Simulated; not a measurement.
**Ag3SI: complex band structure**

Wanted: the complex bands of Ag3SI across its gap.

Calculated with an electronic-structure code; PBE DFT, plane waves, PAW files, in the first sound run; inputs show where later runs differ.

This is a report of a sequence of runs, with most program output left out.

**1. Starting point**

It takes space group R32 (No. 155, trigonal). Conventional cell: a = 7.132 Å, b = 7.132 Å, c = 8.505 Å, α = 90.00°, β = 90.00°, γ = 120.00°. Nearest to Ag lie 2 S at 2.56 Å and 3 I at 3.01 to 3.55 Å and 2 Ag at 3.04 Å. Nearest to S lie 6 Ag at 2.56 Å. Nearest to I lie 9 Ag at 3.01 to 3.55 Å. Farther neighbours and most contacts between anions are not listed.

**2. Band edges**

The energy window and the wavevectors of the next steps follow from the band edges, so these are searched first, off the mesh as well.

Input file input.yaml:

```yaml
crystal:
  lattice:
    - [3.56580802, 2.0587202202, 2.8349759233]
    - [-3.56580802, 2.0587202202, 2.8349759233]
    - [0.0, -4.1174404405, 2.8349759233]
  atoms:
    - { symbol: Ag, position: [0.078034, 0.5, 0.921966] }
    - { symbol: Ag, position: [0.921966, 0.078034, 0.5] }
    - { symbol: Ag, position: [0.5, 0.921966, 0.078034] }
    - { symbol: S, position: [0.0, 0.0, 0.0] }
    - { symbol: I, position: [0.5, 0.5, 0.5] }
kpoints:
  mp_grid: { grid: [5, 5, 5] }
  band_path: { path: [VBM, CBM], npoints: 30 }
scf:
  occupations: { method: fixed }
hamiltonian:
  xc: pbe
output:
  eigenvalues: true
```

Run with:

```bash
$ dft run input.yaml --threads 2 --pin off --max-ram 4096MiB --backend cpu --events-out ev --progress --plain --runs-dir out
```

The job ended after 43 s (2 threads of Intel Xeon 6975P-C (Granite Rapids), shared host; peak memory 0.46 GiB).

This step gave:

```
free energy         : -31187.0227 eV
Fermi energy        : 9.197 eV
gap on the k-mesh   : 0.3145 eV
gap on path         : 0.3099 eV, by band count; negative where bands overlap
direct gap on path  : 0.9334 eV
edge places on path : 0, 0.4733 1/A along the path
```

The electronic bands at the labelled points (eV, zero at the Fermi level (highest filled level under fixed occupations); v1 is the highest filled band, c1 the lowest empty one):

| point | v4 | v3 | v2 | v1 | c1 | c2 | c3 | c4 |
| --- | --- | --- | --- | --- | --- | --- | --- | --- |
| VBM | -2.04 | -1.29 | -0.82 | 0.00 | 2.36 | 3.47 | 3.60 | 4.48 |
| halfway | -1.90 | -1.42 | -0.98 | -0.21 | 1.13 | 2.43 | 2.62 | 5.85 |
| CBM | -2.08 | -1.06 | -0.66 | -0.66 | 0.31 | 2.12 | 2.12 | 6.96 |

The searched edges give 0.310 eV, against 0.314 eV on the mesh.

**3. Complex bands**

This step: PBE DFT, plane waves, PAW files; complex bands by layer matching along the plane's normal.

The same crystal is laid in a cell whose first two vectors span the (101) plane (indices of the standard conventional cell, whose axes can be ordered otherwise than in the bulk input). At fixed energy and wavevector in the plane the solver finds all kz, real and complex. A few wavevectors are listed, (0, 0), (-0.2135, -0.2135) and (0.5, 0) in units of the plane's reciprocal vectors; the slowest state needn't be among them.

Input file input.yaml:

```yaml
crystal:
  lattice:
    - [4.9990403345, 0.0, 0.0]
    - [-0.0879307578, 4.9982669445, 0.0]
    - [0.0879307578, 0.0894912632, 4.997465734]
  atoms:
    - { symbol: Ag, position: [0.5, 0.078034, 0.078034] }
    - { symbol: Ag, position: [0.921966, 0.5, 0.921966] }
    - { symbol: Ag, position: [0.078034, 0.921966, 0.5] }
    - { symbol: S, position: [0.0, 0.0, 0.0] }
    - { symbol: I, position: [0.5, 0.5, 0.5] }
kpoints:
  mp_grid: { grid: [5, 5, 5] }
scf:
  occupations: { method: fixed }
hamiltonian:
  xc: pbe
output:
  eigenvalues: true
  transmission:
    leads: [[0, 0]]
    kpoints: [[0.0, 0.0], [-0.2135, -0.2135], [0.5, 0.0]]
    e_range: [-1.0, 1.31]
    de: 0.05
```

The job ended after 57 s (2 threads; peak memory 0.78 GiB; 1.7 min of CPU time).

Numbers from this step:

```yaml
level_to_which_the_leads_are_filled: 0.1572 eV from the Fermi level
decay_constant_at_the_filling_level_zone_centre: 0.07243 Å⁻¹
decay_constant_at_the_filling_level_slowest_listed_point: 0.0724 Å⁻¹
```

K parallel (0, 0); values up to 1.5 1/Å, a degenerate pair printed once or twice; energies at which all values exceed this have no row. The Im kz of the slowest decaying states by energy, zero at the highest filled level on the SCF mesh:

| energy (eV) | decay 1 (Å⁻¹) | decay 2 (Å⁻¹) | decay 3 (Å⁻¹) | decay 4 (Å⁻¹) |
| --- | --- | --- | --- | --- |
| -1.000 | 0.156 | 0.273 | 0.388 | 0.536 |
| -0.900 | 0.242 | 0.380 | 0.545 | 0.746 |
| -0.800 | 0.307 | 0.366 | 0.554 | 0.753 |
| -0.700 | 0.347 | 0.350 | 0.563 | 0.760 |
| -0.650 | 0.334 | 0.366 | 0.567 | 0.763 |
| -0.550 | 0.150 | 0.275 | 0.394 | 0.575 |
| -0.450 | 0.110 | 0.294 | 0.417 | 0.583 |
| -0.350 | 0.110 | 0.331 | 0.436 | 0.590 |
| -0.250 | 0.109 | 0.357 | 0.453 | 0.597 |
| -0.150 | 0.105 | 0.378 | 0.468 | 0.603 |
| -0.100 | 0.102 | 0.387 | 0.475 | 0.606 |
| 0.000 | 0.0938 | 0.402 | 0.488 | 0.611 |
| 0.100 | 0.0810 | 0.415 | 0.499 | 0.616 |
| 0.200 | 0.0616 | 0.427 | 0.510 | 0.620 |
| 0.300 | 0.0227 | 0.437 | 0.520 | 0.624 |
| 0.400 | 0.385 | 0.507 | 0.530 | 0.627 |
| 0.450 | 0.373 | 0.527 | 0.534 | 0.629 |
| 0.550 | 0.354 | 0.543 | 0.561 | 0.632 |
| 0.650 | 0.338 | 0.552 | 0.591 | 0.634 |
| 0.750 | 0.324 | 0.562 | 0.618 | 0.636 |
| 0.850 | 0.311 | 0.572 | 0.637 | 0.643 |
| 0.950 | 0.298 | 0.584 | 0.638 | 0.668 |
| 1.000 | 0.291 | 0.590 | 0.638 | 0.680 |
| 1.100 | 0.278 | 0.605 | 0.639 | 0.703 |
| 1.200 | 0.264 | 0.623 | 0.639 | 0.725 |
| 1.300 | 0.249 | 0.638 | 0.641 | 0.726 |

K parallel (0, 0). Table of Re kz of states that move upwards by energy, zero at the highest filled level on the SCF mesh:

| energy (eV) | channel 1 (Å⁻¹) | channel 2 (Å⁻¹) |
| --- | --- | --- |
| -1.000 | -0.533 | -0.383 |
| -0.900 | -0.459 | -0.194 |
| -0.800 | -0.379 | -0.0935 |
| -0.650 | -0.205 | 0.0103 |
| -0.550 | - | - |
| -0.450 | - | - |
| -0.350 | - | - |
| -0.250 | - | - |
| -0.100 | - | - |
| 0.000 | - | - |
| 0.100 | - | - |
| 0.200 | - | - |
| 0.300 | - | - |
| 0.400 | 0.0572 | - |
| 0.550 | 0.0994 | - |
| 0.650 | 0.122 | - |
| 0.750 | 0.143 | - |
| 0.850 | 0.162 | - |
| 0.950 | 0.181 | - |
| 1.100 | 0.209 | - |
| 1.200 | 0.227 | - |
| 1.300 | 0.244 | - |

K parallel (-0.2135, -0.2135); values up to 1.5 1/Å, a degenerate pair printed once or twice; energies at which all values exceed this have no row. Im kz of the slowest decaying states against energy, zero at the highest filled level on the SCF mesh:

| energy (eV) | decay 1 (Å⁻¹) | decay 2 (Å⁻¹) | decay 3 (Å⁻¹) | decay 4 (Å⁻¹) |
| --- | --- | --- | --- | --- |
| -1.000 | 0.0962 | 0.210 | 0.370 | 0.600 |
| -0.900 | 0.0872 | 0.219 | 0.373 | 0.575 |
| -0.750 | 0.157 | 0.214 | 0.374 | 0.538 |
| -0.650 | 0.175 | 0.191 | 0.371 | 0.515 |
| -0.550 | 0.128 | 0.193 | 0.365 | 0.493 |
| -0.400 | 0.163 | 0.265 | 0.348 | 0.462 |
| -0.300 | 0.245 | 0.299 | 0.328 | 0.442 |
| -0.200 | 0.256 | 0.328 | 0.348 | 0.422 |
| -0.100 | 0.248 | 0.355 | 0.372 | 0.402 |
| 0.000 | 0.263 | 0.376 | 0.386 | 0.390 |
| 0.050 | 0.116 | 0.277 | 0.379 | 0.384 |
| 0.150 | 0.190 | 0.303 | 0.368 | 0.397 |
| 0.250 | 0.232 | 0.325 | 0.359 | 0.409 |
| 0.400 | 0.274 | 0.345 | 0.352 | 0.424 |
| 0.500 | 0.297 | 0.335 | 0.367 | 0.429 |
| 0.600 | 0.316 | 0.323 | 0.380 | 0.430 |
| 0.700 | 0.309 | 0.336 | 0.391 | 0.430 |
| 0.850 | 0.282 | 0.364 | 0.404 | 0.428 |
| 0.950 | 0.264 | 0.377 | 0.413 | 0.424 |
| 1.050 | 0.247 | 0.383 | 0.416 | 0.423 |
| 1.200 | 0.222 | 0.374 | 0.408 | 0.430 |
| 1.300 | 0.204 | 0.361 | 0.403 | 0.432 |

K parallel (0.5, 0); values up to 1.5 1/Å, a degenerate pair printed once or twice; energies at which all values exceed this have no row. The Im kz of the slowest decaying states by energy, zero at the highest filled level on the SCF mesh:

| energy (eV) | decay 1 (Å⁻¹) | decay 2 (Å⁻¹) | decay 3 (Å⁻¹) | decay 4 (Å⁻¹) |
| --- | --- | --- | --- | --- |
| -1.000 | 0.231 | 0.568 | 0.636 | 0.826 |
| -0.900 | 0.145 | 0.283 | 0.541 | 0.604 |
| -0.750 | 0.302 | 0.357 | 0.511 | 0.554 |
| -0.650 | 0.353 | 0.419 | 0.496 | 0.507 |
| -0.550 | 0.399 | 0.463 | 0.485 | 0.909 |
| -0.400 | 0.454 | 0.464 | 0.473 | 0.922 |
| -0.300 | 0.0602 | 0.452 | 0.466 | 0.492 |
| -0.200 | 0.0249 | 0.141 | 0.454 | 0.460 |
| -0.100 | 0.137 | 0.200 | 0.455 | 0.463 |
| 0.000 | 0.172 | 0.239 | 0.450 | 0.476 |
| 0.050 | 0.184 | 0.252 | 0.448 | 0.484 |
| 0.150 | 0.203 | 0.270 | 0.443 | 0.502 |
| 0.250 | 0.217 | 0.280 | 0.438 | 0.522 |
| 0.400 | 0.231 | 0.286 | 0.430 | 0.559 |
| 0.500 | 0.237 | 0.286 | 0.425 | 0.572 |
| 0.600 | 0.240 | 0.283 | 0.418 | 0.574 |
| 0.700 | 0.240 | 0.278 | 0.411 | 0.575 |
| 0.850 | 0.234 | 0.270 | 0.400 | 0.576 |
| 0.950 | 0.225 | 0.264 | 0.391 | 0.541 |
| 1.050 | 0.211 | 0.259 | 0.382 | 0.511 |
| 1.200 | 0.181 | 0.250 | 0.366 | 0.480 |
| 1.300 | 0.153 | 0.242 | 0.355 | 0.464 |

At the listed wavevectors the last open channel is at +0.00 eV and the next at +0.35 eV on the grid. At +0.15 eV, the grid energy nearest the filling level (the middle of the gap on the SCF mesh), the slowest state at the listed wavevectors decays with κ = 0.0724 Å⁻¹, its amplitude falling by e over 14 Å. Through 1 nm of this crystal that state's transmission falls by exp(−2 × 0.0724 Å⁻¹ × 10 Å) = 0.24.

**4. Decay over the two-dimensional zone**

The listed points could miss the slowest state, so one energy near mid-gap is solved on a mesh of 12×12.

input.yaml, as its differences from that of step 3:

```diff
@@ -19,6 +19,2 @@
   eigenvalues: true
-  transmission:
-    leads: [[0, 0]]
-    kpoints: [[0.0, 0.0], [-0.2135, -0.2135], [0.5, 0.0]]
-    e_range: [-1.0, 1.31]
-    de: 0.05
+  transmission: { leads: [[0, 0]], kmesh: [12, 12], e_range: [0.15, 0.16], de: 0.05 }
```

Wall time 1.9 min (2 threads); peak memory 0.86 GiB; 3.5 min of CPU time.

Numbers from this step:

* least decay constant on the mesh: 0.0724 Å⁻¹

Slowest decay constant (1/Å; 0 where a channel is open) over k1 and k2. At 0.1500 eV from the Fermi level.

Ten even steps from '_' (0.072) to '@' (0.355):
```
==++++++####++##++====++
==++**##@@%%****========
==++####%%@@##++==--====
++##@@%%######**======++
**##%%@@##--::--**++**##
==++**####::__::####**++
**##**++**--::--##@@%%##
++++======**######%%@@##
======--==++##@@%%####++
==========****%%@@##**++
==++====++##++####++++++
========++**==**++======
```
Columns: k1 (b1) from -0.5 to 0.417; rows upwards: k2 (b2) from -0.5 to 0.417.

The least value on the mesh is 0.0724 Å⁻¹ at +0.15 eV. At that energy the listed points give about 0.0724 Å⁻¹ by interpolation, so the mesh holds no clearly slower state.

**5. Band edges at another level**

Against step 2, at the same geometry, the functional changes.

Total energies of two functionals don't compare.

This step: PBEsol DFT, plane waves, PAW files.

The edges again with PBEsol, at the same atoms.

Input file input.yaml:

```yaml
crystal:
  lattice:
    - [3.56580802, 2.0587202202, 2.8349759233]
    - [-3.56580802, 2.0587202202, 2.8349759233]
    - [0.0, -4.1174404405, 2.8349759233]
  atoms:
    - { symbol: Ag, position: [0.078034, 0.5, 0.921966] }
    - { symbol: Ag, position: [0.921966, 0.078034, 0.5] }
    - { symbol: Ag, position: [0.5, 0.921966, 0.078034] }
    - { symbol: S, position: [0.0, 0.0, 0.0] }
    - { symbol: I, position: [0.5, 0.5, 0.5] }
kpoints:
  mp_grid: { grid: [5, 5, 5] }
  band_path: { path: [VBM, CBM], npoints: 30 }
scf:
  occupations: { method: fixed }
hamiltonian:
  xc: pbesol
output:
  eigenvalues: true
```

Run time: 43 s. Hardware: 2 threads; peak memory 0.45 GiB.

Numbers from this step:

```
free energy        : -30883.9921 eV
Fermi energy       : 9.061 eV
gap on the k-mesh  : 0.2114 eV
gap on path        : 0.2075 eV, by band count; negative where bands overlap
direct gap on path : 0.8325 eV
```

The electronic bands at the labelled points (eV, zero at the Fermi level (highest filled level under fixed occupations); v1 is the highest filled band, c1 the lowest empty one):

| point | v4 | v3 | v2 | v1 | c1 | c2 | c3 | c4 |
| --- | --- | --- | --- | --- | --- | --- | --- | --- |
| VBM | -2.06 | -1.29 | -0.82 | 0.00 | 2.28 | 3.40 | 3.50 | 4.40 |
| halfway | -1.92 | -1.42 | -0.98 | -0.21 | 1.05 | 2.33 | 2.53 | 5.76 |
| CBM | -2.08 | -1.05 | -0.66 | -0.66 | 0.21 | 2.02 | 2.02 | 6.87 |

The searched edges give 0.207 eV, against 0.211 eV on the mesh.

**6. Complex bands at another level**

This step: PBEsol DFT, plane waves, PAW files; complex bands by layer matching along the plane's normal.

The complex bands at that level, over its own gap, at (0, 0) and (-0.2135, -0.2135).

Input file input.yaml:

```yaml
crystal:
  lattice:
    - [4.9990403345, 0.0, 0.0]
    - [-0.0879307578, 4.9982669445, 0.0]
    - [0.0879307578, 0.0894912632, 4.997465734]
  atoms:
    - { symbol: Ag, position: [0.5, 0.078034, 0.078034] }
    - { symbol: Ag, position: [0.921966, 0.5, 0.921966] }
    - { symbol: Ag, position: [0.078034, 0.921966, 0.5] }
    - { symbol: S, position: [0.0, 0.0, 0.0] }
    - { symbol: I, position: [0.5, 0.5, 0.5] }
kpoints:
  mp_grid: { grid: [5, 5, 5] }
scf:
  occupations: { method: fixed }
hamiltonian:
  xc: pbesol
output:
  eigenvalues: true
  transmission:
    leads: [[0, 0]]
    kpoints: [[0.0, 0.0], [-0.2135, -0.2135]]
    e_range: [-1.0, 1.21]
    de: 0.05
```

Wall time 42 s (2 threads); peak memory 0.76 GiB.

Numbers from this step:

```yaml
level_to_which_the_leads_are_filled: 0.1057 eV from the Fermi level
decay_constant_at_the_filling_level_zone_centre: 0.05816 Å⁻¹
decay_constant_at_the_filling_level_slowest_listed_point: 0.0582 Å⁻¹
```

K parallel (0, 0); values up to 1.5 1/Å, a degenerate pair printed once or twice; energies at which all values exceed this have no row. The Im kz of the slowest decaying states by energy, zero at the highest filled level on the SCF mesh:

| energy (eV) | decay 1 (Å⁻¹) | decay 2 (Å⁻¹) | decay 3 (Å⁻¹) | decay 4 (Å⁻¹) |
| --- | --- | --- | --- | --- |
| -1.000 | 0.137 | 0.290 | 0.379 | 0.538 |
| -0.900 | 0.237 | 0.372 | 0.546 | 0.737 |
| -0.800 | 0.304 | 0.358 | 0.553 | 0.744 |
| -0.750 | 0.327 | 0.350 | 0.557 | 0.748 |
| -0.650 | 0.325 | 0.363 | 0.565 | 0.755 |
| -0.550 | 0.113 | 0.229 | 0.390 | 0.573 |
| -0.450 | 0.0990 | 0.294 | 0.413 | 0.580 |
| -0.400 | 0.0995 | 0.314 | 0.423 | 0.583 |
| -0.300 | 0.0990 | 0.344 | 0.441 | 0.590 |
| -0.200 | 0.0954 | 0.366 | 0.457 | 0.596 |
| -0.100 | 0.0881 | 0.384 | 0.471 | 0.602 |
| -0.050 | 0.0830 | 0.392 | 0.478 | 0.605 |
| 0.000 | 0.0765 | 0.399 | 0.484 | 0.607 |
| 0.050 | 0.0685 | 0.406 | 0.490 | 0.610 |
| 0.150 | 0.0441 | 0.418 | 0.501 | 0.614 |
| 0.250 | 0.428 | 0.511 | 0.618 | 0.806 |
| 0.300 | 0.404 | 0.462 | 0.516 | 0.620 |
| 0.400 | 0.370 | 0.514 | 0.526 | 0.623 |
| 0.500 | 0.350 | 0.535 | 0.549 | 0.626 |
| 0.600 | 0.334 | 0.545 | 0.579 | 0.628 |
| 0.650 | 0.326 | 0.550 | 0.593 | 0.629 |
| 0.750 | 0.312 | 0.560 | 0.619 | 0.631 |
| 0.850 | 0.299 | 0.571 | 0.632 | 0.644 |
| 0.950 | 0.285 | 0.584 | 0.633 | 0.668 |
| 1.000 | 0.278 | 0.592 | 0.633 | 0.680 |
| 1.100 | 0.265 | 0.610 | 0.634 | 0.702 |
| 1.200 | 0.250 | 0.631 | 0.634 | 0.717 |

K parallel (0, 0). Re kz of states that move upwards against energy, zero at the highest filled level on the SCF mesh:

| energy (eV) | channel 1 (Å⁻¹) | channel 2 (Å⁻¹) |
| --- | --- | --- |
| -1.000 | -0.530 | -0.385 |
| -0.900 | -0.456 | -0.194 |
| -0.800 | -0.374 | -0.0916 |
| -0.700 | -0.271 | -0.0306 |
| -0.600 | - | - |
| -0.500 | - | - |
| -0.350 | - | - |
| -0.250 | - | - |
| -0.150 | - | - |
| -0.050 | - | - |
| 0.000 | - | - |
| 0.050 | - | - |
| 0.150 | - | - |
| 0.250 | 0.0364 | - |
| 0.350 | 0.0715 | - |
| 0.450 | 0.0969 | - |
| 0.550 | 0.119 | - |
| 0.700 | 0.149 | - |
| 0.800 | 0.168 | - |
| 0.900 | 0.187 | - |
| 1.000 | 0.205 | - |
| 1.100 | 0.222 | - |
| 1.200 | 0.240 | - |

K parallel (-0.2135, -0.2135); values up to 1.5 1/Å, a degenerate pair printed once or twice; energies at which all values exceed this have no row. The Im kz of the slowest decaying states by energy, zero at the highest filled level on the SCF mesh:

| energy (eV) | decay 1 (Å⁻¹) | decay 2 (Å⁻¹) | decay 3 (Å⁻¹) | decay 4 (Å⁻¹) |
| --- | --- | --- | --- | --- |
| -1.000 | 0.0962 | 0.209 | 0.368 | 0.597 |
| -0.900 | 0.0848 | 0.217 | 0.371 | 0.571 |
| -0.800 | 0.142 | 0.215 | 0.371 | 0.546 |
| -0.750 | 0.156 | 0.210 | 0.371 | 0.534 |
| -0.650 | 0.174 | 0.187 | 0.367 | 0.511 |
| -0.550 | 0.123 | 0.192 | 0.361 | 0.489 |
| -0.450 | 0.0847 | 0.240 | 0.350 | 0.468 |
| -0.400 | 0.156 | 0.261 | 0.342 | 0.457 |
| -0.300 | 0.244 | 0.296 | 0.317 | 0.437 |
| -0.200 | 0.254 | 0.325 | 0.337 | 0.416 |
| -0.100 | 0.244 | 0.353 | 0.363 | 0.394 |
| -0.050 | 0.247 | 0.365 | 0.372 | 0.384 |
| 0.000 | 0.258 | 0.375 | 0.377 | 0.381 |
| 0.050 | 0.115 | 0.272 | 0.370 | 0.383 |
| 0.150 | 0.188 | 0.298 | 0.360 | 0.396 |
| 0.250 | 0.229 | 0.320 | 0.350 | 0.406 |
| 0.300 | 0.245 | 0.330 | 0.346 | 0.411 |
| 0.400 | 0.271 | 0.336 | 0.347 | 0.416 |
| 0.500 | 0.293 | 0.326 | 0.362 | 0.419 |
| 0.600 | 0.313 | 0.313 | 0.374 | 0.420 |
| 0.650 | 0.306 | 0.322 | 0.380 | 0.420 |
| 0.750 | 0.289 | 0.342 | 0.390 | 0.419 |
| 0.850 | 0.270 | 0.360 | 0.399 | 0.417 |
| 0.950 | 0.252 | 0.371 | 0.408 | 0.411 |
| 1.000 | 0.243 | 0.374 | 0.408 | 0.412 |
| 1.100 | 0.226 | 0.373 | 0.402 | 0.418 |
| 1.200 | 0.208 | 0.363 | 0.397 | 0.422 |

K parallel (-0.2135, -0.2135). The Re kz of states that move upwards by energy, zero at the highest filled level on the SCF mesh:

| energy (eV) | channel 1 (Å⁻¹) | channel 2 (Å⁻¹) |
| --- | --- | --- |
| -1.000 | 0.195 | - |
| -0.900 | 0.241 | - |
| -0.850 | 0.265 | - |
| -0.750 | 0.314 | - |
| -0.700 | 0.342 | - |
| -0.600 | 0.406 | - |
| -0.550 | 0.448 | - |
| -0.450 | -0.116 | - |
| -0.400 | -0.0684 | - |
| -0.300 | -0.00274 | - |
| -0.250 | 0.0258 | - |
| -0.150 | 0.0839 | - |
| -0.100 | 0.118 | - |
| 0.000 | 0.244 | - |
| 0.050 | - | - |
| 0.150 | - | - |
| 0.200 | - | - |
| 0.300 | - | - |
| 0.350 | - | - |
| 0.450 | - | - |
| 0.500 | - | - |
| 0.600 | - | - |
| 0.650 | - | - |
| 0.750 | - | - |
| 0.800 | - | - |
| 0.900 | - | - |
| 0.950 | - | - |
| 1.050 | - | - |
| 1.100 | - | - |
| 1.200 | - | - |

At the listed wavevectors the last open channel is at +0.00 eV and the next at +0.25 eV on the grid. At +0.10 eV, the grid energy nearest the filling level (the middle of the gap on the SCF mesh), the slowest state at the listed wavevectors decays with κ = 0.0582 Å⁻¹, its amplitude falling by e over 17 Å; the first such run, plane (101), gave 0.0724 Å⁻¹ over as many of its listed wavevectors.

[end of part 1 of 2]

[Logs are printed without paths, hosts, clocks, repeated set-up lines and the standing remarks that a program may print on its own settings, such as how far it seeks lower states.]

[Hosts, paths, dates, database ids (printed as entryN), source tags and the programs' standing remarks are cut or masked in the printed files.]
